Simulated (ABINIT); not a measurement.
# CuCl (R3m): a self-consistent loop beyond G0W0, cycle by cycle, part 2 of 2

Wanted: G0W0 and self-consistent gaps of CuCl (R3m), with the cost of the cycles.

ABINIT 10.8.3; LDA and many-body steps on it, plane waves. Known limits of the many-body steps: not at the basis limit; d shell near the gap, gap tends to lie low; coarse k mesh.

So far. Step 17 (QSGW, cycle 5): Against the cycle before, the gap moves by −0.102 eV.

In doubt: a PseudoDojo file used here is known to give poor structures and forces, which bears on pressures, cells, forces and phonons.

## (18) Screening, 4×4×4 mesh, 35 bands, screening to 87.1 eV

This step: RPA screening on LDA, plane waves, norm-conserving pseudopotentials.

Input file run.abi:

```
acell 3*1.0 Angstrom
rprim 
  1.917158992637 1.106872260478 3.068559507900
  -1.917158992637 1.106872260478 3.068559507900
  -0.000000000000 -2.213744520957 3.068559507900
ntypat 2
znucl 29 17
natom 2
typat 1 2
xred 
  0.987294000000 0.987294000000 0.987294000000
  0.245706000000 0.245706000000 0.245706000000
pp_dirpath "pseudos"
pseudos "Cu.upf, Cl.upf"
ecut 38
ngkpt 4 4 4
nshiftk 1
shiftk 0 0 0
kptopt 1
chksymbreak 0
istwfk *1
occopt 1
irdwfk 1
optdriver 3
nband 35
ecuteps 3.2
inclvkb 2
awtr 1
symchi 1
gwcalctyp 28
mbpt_sciss 2.978 eV
nqptdm 1
qptdm 
  0 0 0
indata_prefix "in"
outdata_prefix "out"
tmpdata_prefix "tmp"
```

Launch:

```console
$ OMP_NUM_THREADS=1 mpirun -n 8 abinit run.abi > log
```

Wall time 3 s (8 MPI ranks of Arm Neoverse V1, shared host); peak memory 0.13 GiB; 23 s of CPU time.

This step gave:

* ε∞ with local fields, on this mesh, along the program's q direction: 6.130
* the same without local fields: 6.395
* plasma frequency: 30.29 eV
* plane waves in the screening matrix: 65

This screening uses the functional's bands under a rigid shift, the mean opening of the cycle before.

## (19) Screening, 4×4×4 mesh, 35 bands, screening to 87.1 eV

This step: RPA screening on LDA from quasiparticle energies and orbitals, plane waves, norm-conserving pseudopotentials.

Changes to run.abi since step 18:

```diff
@@ -29,7 +29,18 @@
 symchi 1
+irdqps 1
 gwcalctyp 28
-mbpt_sciss 2.978 eV
-nqptdm 1
+nqptdm 12
 qptdm 
-  0 0 0
+  0.2500000000 0.0000000000 0.0000000000
+  0.5000000000 0.0000000000 0.0000000000
+  0.2500000000 0.2500000000 0.0000000000
+  0.5000000000 0.2500000000 0.0000000000
+  -0.2500000000 0.2500000000 0.0000000000
+  0.5000000000 0.5000000000 0.0000000000
+  0.2500000000 0.2500000000 0.2500000000
+  0.5000000000 0.2500000000 0.2500000000
+  -0.2500000000 0.2500000000 0.2500000000
+  0.5000000000 0.5000000000 0.2500000000
+  -0.2500000000 0.5000000000 0.2500000000
+  0.5000000000 0.5000000000 0.5000000000
 indata_prefix "in"
```

Input file mrgscr.stdin:

```
2
merged
q0_SCR
out_SCR
1
```

Launch:

```console
$ OMP_NUM_THREADS=1 mpirun -n 8 abinit run.abi > log; mrgscr < mrgscr.stdin
```

The job ended after 5.5 s (8 MPI ranks; peak memory 0.93 GiB).

Numbers from this step:

| Quantity | Value |
| --- | --- |
| plasma frequency | 30.29 eV |
| plane waves in the screening matrix | 65 |

This screening reads the quasiparticle levels of the cycle before.

## (20) QSGW, cycle 6

This step: QSGW on LDA, plane waves, norm-conserving pseudopotentials.

Changes to run.abi since step 19:

```diff
@@ -23,12 +23,10 @@
 irdwfk 1
-optdriver 3
+optdriver 4
 nband 35
-ecuteps 3.2
-inclvkb 2
-awtr 1
-symchi 1
-irdqps 1
 gwcalctyp 28
-nqptdm 12
-qptdm 
+ecutsigx 38
+symsigma 0
+nkptgw 13
+kptgw 
+  0.0000000000 0.0000000000 0.0000000000
   0.2500000000 0.0000000000 0.0000000000
@@ -45,2 +43,21 @@
   0.5000000000 0.5000000000 0.5000000000
+bdgw 
+  6 20
+  6 20
+  6 20
+  6 20
+  6 20
+  6 20
+  6 20
+  6 20
+  6 20
+  6 20
+  6 20
+  6 20
+  6 20
+ecuteps 3.2
+irdscr 1
+ppmodel 1
+irdqps 1
+rhoqpmix 0.3
 indata_prefix "in"
```

Launch:

```console
$ OMP_NUM_THREADS=1 mpirun -n 8 abinit run.abi > log
```

Elapsed: 38 s, on 8 MPI ranks; peak memory 2.4 GiB; 5 min of CPU time.

This step gave:

```
quasiparticle gap on the mesh                         : 2.972 eV
gap of the density functional on the mesh             : 0.3954 eV
k of the valence top                                  : 0, 0, 0
k of the conduction bottom                            : 0, 0, 0
least direct quasiparticle gap on the computed points : 2.972 eV
```

Against the cycle before, the gap moves by −0.088 eV.

## (21) Screening, 4×4×4 mesh, 35 bands, screening to 87.1 eV

This step: RPA screening on LDA, plane waves, norm-conserving pseudopotentials.

Input file run.abi:

```
acell 3*1.0 Angstrom
rprim 
  1.917158992637 1.106872260478 3.068559507900
  -1.917158992637 1.106872260478 3.068559507900
  -0.000000000000 -2.213744520957 3.068559507900
ntypat 2
znucl 29 17
natom 2
typat 1 2
xred 
  0.987294000000 0.987294000000 0.987294000000
  0.245706000000 0.245706000000 0.245706000000
pp_dirpath "pseudos"
pseudos "Cu.upf, Cl.upf"
ecut 38
ngkpt 4 4 4
nshiftk 1
shiftk 0 0 0
kptopt 1
chksymbreak 0
istwfk *1
occopt 1
irdwfk 1
optdriver 3
nband 35
ecuteps 3.2
inclvkb 2
awtr 1
symchi 1
gwcalctyp 28
mbpt_sciss 2.895 eV
nqptdm 1
qptdm 
  0 0 0
indata_prefix "in"
outdata_prefix "out"
tmpdata_prefix "tmp"
```

The job ended after 3 s (8 MPI ranks; peak memory 0.47 GiB; 24 s of CPU time).

Numbers from this step:

| Property | Result |
| --- | --- |
| ε∞ with local fields, on this mesh, along the program's q direction | 6.214 |
| the same without local fields | 6.481 |
| plasma frequency | 30.29 eV |
| plane waves in the screening matrix | 65 |

This screening uses the functional's bands under a rigid shift, the mean opening of the cycle before.

## (22) Screening, 4×4×4 mesh, 35 bands, screening to 87.1 eV

This step: RPA screening on LDA from quasiparticle energies and orbitals, plane waves, norm-conserving pseudopotentials.

Changes to run.abi since step 21:

```diff
@@ -29,7 +29,18 @@
 symchi 1
+irdqps 1
 gwcalctyp 28
-mbpt_sciss 2.895 eV
-nqptdm 1
+nqptdm 12
 qptdm 
-  0 0 0
+  0.2500000000 0.0000000000 0.0000000000
+  0.5000000000 0.0000000000 0.0000000000
+  0.2500000000 0.2500000000 0.0000000000
+  0.5000000000 0.2500000000 0.0000000000
+  -0.2500000000 0.2500000000 0.0000000000
+  0.5000000000 0.5000000000 0.0000000000
+  0.2500000000 0.2500000000 0.2500000000
+  0.5000000000 0.2500000000 0.2500000000
+  -0.2500000000 0.2500000000 0.2500000000
+  0.5000000000 0.5000000000 0.2500000000
+  -0.2500000000 0.5000000000 0.2500000000
+  0.5000000000 0.5000000000 0.5000000000
 indata_prefix "in"
```

mrgscr.stdin is that of step 19.

Launch:

```console
$ OMP_NUM_THREADS=1 mpirun -n 8 abinit run.abi > log; mrgscr < mrgscr.stdin
```

It took 5.6 s on 8 MPI ranks; peak memory 0.93 GiB; 44 s of CPU time.

This step gave:

- plasma frequency: 30.29 eV
- plane waves in the screening matrix: 65

This screening reads the quasiparticle levels of the cycle before.

## (23) QSGW, cycle 7

This step: QSGW on LDA, plane waves, norm-conserving pseudopotentials.

Changes to run.abi since step 22:

```diff
@@ -23,12 +23,10 @@
 irdwfk 1
-optdriver 3
+optdriver 4
 nband 35
-ecuteps 3.2
-inclvkb 2
-awtr 1
-symchi 1
-irdqps 1
 gwcalctyp 28
-nqptdm 12
-qptdm 
+ecutsigx 38
+symsigma 0
+nkptgw 13
+kptgw 
+  0.0000000000 0.0000000000 0.0000000000
   0.2500000000 0.0000000000 0.0000000000
@@ -45,2 +43,21 @@
   0.5000000000 0.5000000000 0.5000000000
+bdgw 
+  6 20
+  6 20
+  6 20
+  6 20
+  6 20
+  6 20
+  6 20
+  6 20
+  6 20
+  6 20
+  6 20
+  6 20
+  6 20
+ecuteps 3.2
+irdscr 1
+ppmodel 1
+irdqps 1
+rhoqpmix 0.3
 indata_prefix "in"
```

Launch:

```console
$ OMP_NUM_THREADS=1 mpirun -n 8 abinit run.abi > log
```

Wall time 38 s (8 MPI ranks); peak memory 2.4 GiB; 5 min of CPU time.

This step gave:

* quasiparticle gap on the mesh: 2.925 eV
* gap of the density functional on the mesh: 0.3954 eV
* k of the valence top: 0, 0, 0
* k of the conduction bottom: 0, 0, 0
* least direct quasiparticle gap on the computed points: 2.925 eV

Against the cycle before, the gap moves by −0.047 eV.

## (24) Screening, 4×4×4 mesh, 35 bands, screening to 87.1 eV

This step: RPA screening on LDA, plane waves, norm-conserving pseudopotentials.

Input file run.abi:

```
acell 3*1.0 Angstrom
rprim 
  1.917158992637 1.106872260478 3.068559507900
  -1.917158992637 1.106872260478 3.068559507900
  -0.000000000000 -2.213744520957 3.068559507900
ntypat 2
znucl 29 17
natom 2
typat 1 2
xred 
  0.987294000000 0.987294000000 0.987294000000
  0.245706000000 0.245706000000 0.245706000000
pp_dirpath "pseudos"
pseudos "Cu.upf, Cl.upf"
ecut 38
ngkpt 4 4 4
nshiftk 1
shiftk 0 0 0
kptopt 1
chksymbreak 0
istwfk *1
occopt 1
irdwfk 1
optdriver 3
nband 35
ecuteps 3.2
inclvkb 2
awtr 1
symchi 1
gwcalctyp 28
mbpt_sciss 2.849 eV
nqptdm 1
qptdm 
  0 0 0
indata_prefix "in"
outdata_prefix "out"
tmpdata_prefix "tmp"
```

Wall time 3 s (8 MPI ranks); peak memory 0.13 GiB; 23 s of CPU time.

This step gave:

| Quantity | Value |
| --- | --- |
| ε∞ with local fields, on this mesh, along the program's q direction | 6.262 |
| the same without local fields | 6.530 |
| plasma frequency | 30.29 eV |
| plane waves in the screening matrix | 65 |

This screening uses the functional's bands under a rigid shift, the mean opening of the cycle before.

## (25) Screening, 4×4×4 mesh, 35 bands, screening to 87.1 eV

This step: RPA screening on LDA from quasiparticle energies and orbitals, plane waves, norm-conserving pseudopotentials.

Changes to run.abi since step 24:

```diff
@@ -29,7 +29,18 @@
 symchi 1
+irdqps 1
 gwcalctyp 28
-mbpt_sciss 2.849 eV
-nqptdm 1
+nqptdm 12
 qptdm 
-  0 0 0
+  0.2500000000 0.0000000000 0.0000000000
+  0.5000000000 0.0000000000 0.0000000000
+  0.2500000000 0.2500000000 0.0000000000
+  0.5000000000 0.2500000000 0.0000000000
+  -0.2500000000 0.2500000000 0.0000000000
+  0.5000000000 0.5000000000 0.0000000000
+  0.2500000000 0.2500000000 0.2500000000
+  0.5000000000 0.2500000000 0.2500000000
+  -0.2500000000 0.2500000000 0.2500000000
+  0.5000000000 0.5000000000 0.2500000000
+  -0.2500000000 0.5000000000 0.2500000000
+  0.5000000000 0.5000000000 0.5000000000
 indata_prefix "in"
```

mrgscr.stdin is that of step 22.

Launch:

```console
$ OMP_NUM_THREADS=1 mpirun -n 8 abinit run.abi > log; mrgscr < mrgscr.stdin
```

Run time: 5.7 s. Hardware: 8 MPI ranks; peak memory 0.93 GiB; 45 s of CPU time.

This step gave:

| Quantity | Value |
| --- | --- |
| plasma frequency | 30.29 eV |
| plane waves in the screening matrix | 65 |

This screening reads the quasiparticle levels of the cycle before.

## (26) QSGW, cycle 8

This step: QSGW on LDA, plane waves, norm-conserving pseudopotentials.

Changes to run.abi since step 25:

```diff
@@ -23,12 +23,10 @@
 irdwfk 1
-optdriver 3
+optdriver 4
 nband 35
-ecuteps 3.2
-inclvkb 2
-awtr 1
-symchi 1
-irdqps 1
 gwcalctyp 28
-nqptdm 12
-qptdm 
+ecutsigx 38
+symsigma 0
+nkptgw 13
+kptgw 
+  0.0000000000 0.0000000000 0.0000000000
   0.2500000000 0.0000000000 0.0000000000
@@ -45,2 +43,21 @@
   0.5000000000 0.5000000000 0.5000000000
+bdgw 
+  6 20
+  6 20
+  6 20
+  6 20
+  6 20
+  6 20
+  6 20
+  6 20
+  6 20
+  6 20
+  6 20
+  6 20
+  6 20
+ecuteps 3.2
+irdscr 1
+ppmodel 1
+irdqps 1
+rhoqpmix 0.3
 indata_prefix "in"
```

Launch:

```console
$ OMP_NUM_THREADS=1 mpirun -n 8 abinit run.abi > log
```

It took 40 s on 8 MPI ranks; peak memory 2.4 GiB.

Numbers from this step:

- quasiparticle gap on the mesh: 2.906 eV
- gap of the density functional on the mesh: 0.3954 eV
- k of the valence top: 0, 0, 0
- k of the conduction bottom: 0, 0, 0
- least direct quasiparticle gap on the computed points: 2.906 eV

Against the cycle before, the gap moves by −0.019 eV.

## (27) Screening, 4×4×4 mesh, 35 bands, screening to 87.1 eV

This step: RPA screening on LDA, plane waves, norm-conserving pseudopotentials.

Input file run.abi:

```
acell 3*1.0 Angstrom
rprim 
  1.917158992637 1.106872260478 3.068559507900
  -1.917158992637 1.106872260478 3.068559507900
  -0.000000000000 -2.213744520957 3.068559507900
ntypat 2
znucl 29 17
natom 2
typat 1 2
xred 
  0.987294000000 0.987294000000 0.987294000000
  0.245706000000 0.245706000000 0.245706000000
pp_dirpath "pseudos"
pseudos "Cu.upf, Cl.upf"
ecut 38
ngkpt 4 4 4
nshiftk 1
shiftk 0 0 0
kptopt 1
chksymbreak 0
istwfk *1
occopt 1
irdwfk 1
optdriver 3
nband 35
ecuteps 3.2
inclvkb 2
awtr 1
symchi 1
gwcalctyp 28
mbpt_sciss 2.832 eV
nqptdm 1
qptdm 
  0 0 0
indata_prefix "in"
outdata_prefix "out"
tmpdata_prefix "tmp"
```

The job ended after 3 s (8 MPI ranks; peak memory 0.13 GiB; 23 s of CPU time).

This step gave:

```yaml
eps_infinity_with_local_fields_on_this_mesh_along_the_program_s_q_direction: 6.28
the_same_without_local_fields: 6.549
plasma_frequency: 30.29 eV
plane_waves_in_the_screening_matrix: 65
```

This screening uses the functional's bands under a rigid shift, the mean opening of the cycle before.

## (28) Screening, 4×4×4 mesh, 35 bands, screening to 87.1 eV

This step: RPA screening on LDA from quasiparticle energies and orbitals, plane waves, norm-conserving pseudopotentials.

Changes to run.abi since step 27:

```diff
@@ -29,7 +29,18 @@
 symchi 1
+irdqps 1
 gwcalctyp 28
-mbpt_sciss 2.832 eV
-nqptdm 1
+nqptdm 12
 qptdm 
-  0 0 0
+  0.2500000000 0.0000000000 0.0000000000
+  0.5000000000 0.0000000000 0.0000000000
+  0.2500000000 0.2500000000 0.0000000000
+  0.5000000000 0.2500000000 0.0000000000
+  -0.2500000000 0.2500000000 0.0000000000
+  0.5000000000 0.5000000000 0.0000000000
+  0.2500000000 0.2500000000 0.2500000000
+  0.5000000000 0.2500000000 0.2500000000
+  -0.2500000000 0.2500000000 0.2500000000
+  0.5000000000 0.5000000000 0.2500000000
+  -0.2500000000 0.5000000000 0.2500000000
+  0.5000000000 0.5000000000 0.5000000000
 indata_prefix "in"
```

mrgscr.stdin is that of step 25.

Launch:

```console
$ OMP_NUM_THREADS=1 mpirun -n 8 abinit run.abi > log; mrgscr < mrgscr.stdin
```

Elapsed: 5.6 s, on 8 MPI ranks; peak memory 0.93 GiB; 44 s of CPU time.

This step gave:

| Item | Value |
| --- | --- |
| plasma frequency | 30.29 eV |
| plane waves in the screening matrix | 65 |

This screening reads the quasiparticle levels of the cycle before.

## (29) QSGW, cycle 9

This step: QSGW on LDA, plane waves, norm-conserving pseudopotentials.

Changes to run.abi since step 28:

```diff
@@ -23,12 +23,10 @@
 irdwfk 1
-optdriver 3
+optdriver 4
 nband 35
-ecuteps 3.2
-inclvkb 2
-awtr 1
-symchi 1
-irdqps 1
 gwcalctyp 28
-nqptdm 12
-qptdm 
+ecutsigx 38
+symsigma 0
+nkptgw 13
+kptgw 
+  0.0000000000 0.0000000000 0.0000000000
   0.2500000000 0.0000000000 0.0000000000
@@ -45,2 +43,21 @@
   0.5000000000 0.5000000000 0.5000000000
+bdgw 
+  6 20
+  6 20
+  6 20
+  6 20
+  6 20
+  6 20
+  6 20
+  6 20
+  6 20
+  6 20
+  6 20
+  6 20
+  6 20
+ecuteps 3.2
+irdscr 1
+ppmodel 1
+irdqps 1
+rhoqpmix 0.3
 indata_prefix "in"
```

Launch:

```console
$ OMP_NUM_THREADS=1 mpirun -n 8 abinit run.abi > log
```

Wall time 38 s (8 MPI ranks); peak memory 2.4 GiB; 5 min of CPU time.

Numbers from this step:

```yaml
quasiparticle_gap_on_the_mesh: 2.905 eV
gap_of_the_density_functional_on_the_mesh: 0.3954 eV
k_of_the_valence_top: 0, 0, 0
k_of_the_conduction_bottom: 0, 0, 0
least_direct_quasiparticle_gap_on_the_computed_points: 2.905 eV
```

Against the cycle before, the gap moves by −0.001 eV.

## (30) Side by side

Times are wall times on 8 MPI ranks of Arm Neoverse V1, shared host, good to a factor of about two. A run's time includes the screening step that it read.

```csv
run,mesh,bands,screening cutoff (eV),DFT gap (eV),gap on the mesh (eV),direct (eV),ε∞ used,time
G0W0,4×4×4,35,87.1,0.395,1.748,1.748,23.85,8.9 s
"QSGW, cycle 1",4×4×4,35,87.1,0.395,2.113,2.113,23.85,46 s
"QSGW, cycle 2",4×4×4,35,87.1,0.395,2.969,2.969,7.47,48 s
"QSGW, cycle 3",4×4×4,35,87.1,0.395,3.196,3.196,6.25,48 s
"QSGW, cycle 4",4×4×4,35,87.1,0.395,3.162,3.162,6.01,47 s
"QSGW, cycle 5",4×4×4,35,87.1,0.395,3.060,3.060,6.04,48 s
"QSGW, cycle 6",4×4×4,35,87.1,0.395,2.972,2.972,6.13,46 s
"QSGW, cycle 7",4×4×4,35,87.1,0.395,2.925,2.925,6.21,46 s
"QSGW, cycle 8",4×4×4,35,87.1,0.395,2.906,2.906,6.26,49 s
"QSGW, cycle 9",4×4×4,35,87.1,0.395,2.905,2.905,6.28,46 s
```

## (31) Summary of results

```
G0W0          : 1.748 eV
QSGW, cycle 1 : 2.113 eV
QSGW, cycle 2 : 2.969 eV
QSGW, cycle 3 : 3.196 eV
QSGW, cycle 4 : 3.162 eV
QSGW, cycle 5 : 3.060 eV
QSGW, cycle 6 : 2.972 eV
QSGW, cycle 7 : 2.925 eV
QSGW, cycle 8 : 2.906 eV
QSGW, cycle 9 : 2.905 eV
known limits  : not at the basis limit; d shell near the gap, gap tends to lie low; coarse k mesh
```

**Reading.** Only the bands that the input lists are updated; the others, empty or deep, keep the functional's energies or take a rigid shift. QSGW ends at 2.90 eV, +1.16 eV from G0W0, after 9 cycles that took 7 min beside the first screening; the last moved the gap by 0.001 eV. Bands and cutoff are finite, so the gap is not at the basis limit. The miss can reach some tenths of an eV and take either sign; the mesh is an error of its own. The 4×4×4 mesh is coarse for this cell, which bears on the long-range parts of exchange and screening. In the updated screening the q = 0 part is built from Kohn-Sham bands under a rigid shift, the other q from the quasiparticle levels. A d shell, filled or nearly so, lies near the gap. One-shot GW converges very slowly in bands there, not always from below, and on a semilocal start the gap tends to come out low; starts rich in exact exchange can overshoot instead.

[Paths, hosts, dates, memory and timing lines, banners, echoed tables and standing remarks are left out of the program output.]

[Logs are printed without paths, hosts, clocks, repeated set-up lines and the standing remarks that a program may print on its own settings, such as how far it seeks lower states.]

[Runs of the session that timed out or met a known fault of the program may be left out.]

[Hosts, paths, dates, database ids (printed as entryN), source tags and the programs' standing remarks are cut or masked in the printed files.]

[G0W0 gaps are taken among the corrected bands and points alone; a level outside them can change the order at an edge.]

[Where the unnamed code stands beside ABINIT at settings called matched, ABINIT's density can come from a denser mesh and the files from another edition; pairs whose starting gaps differed by over 0.03 eV were left out, so agreement reads better than it is.]
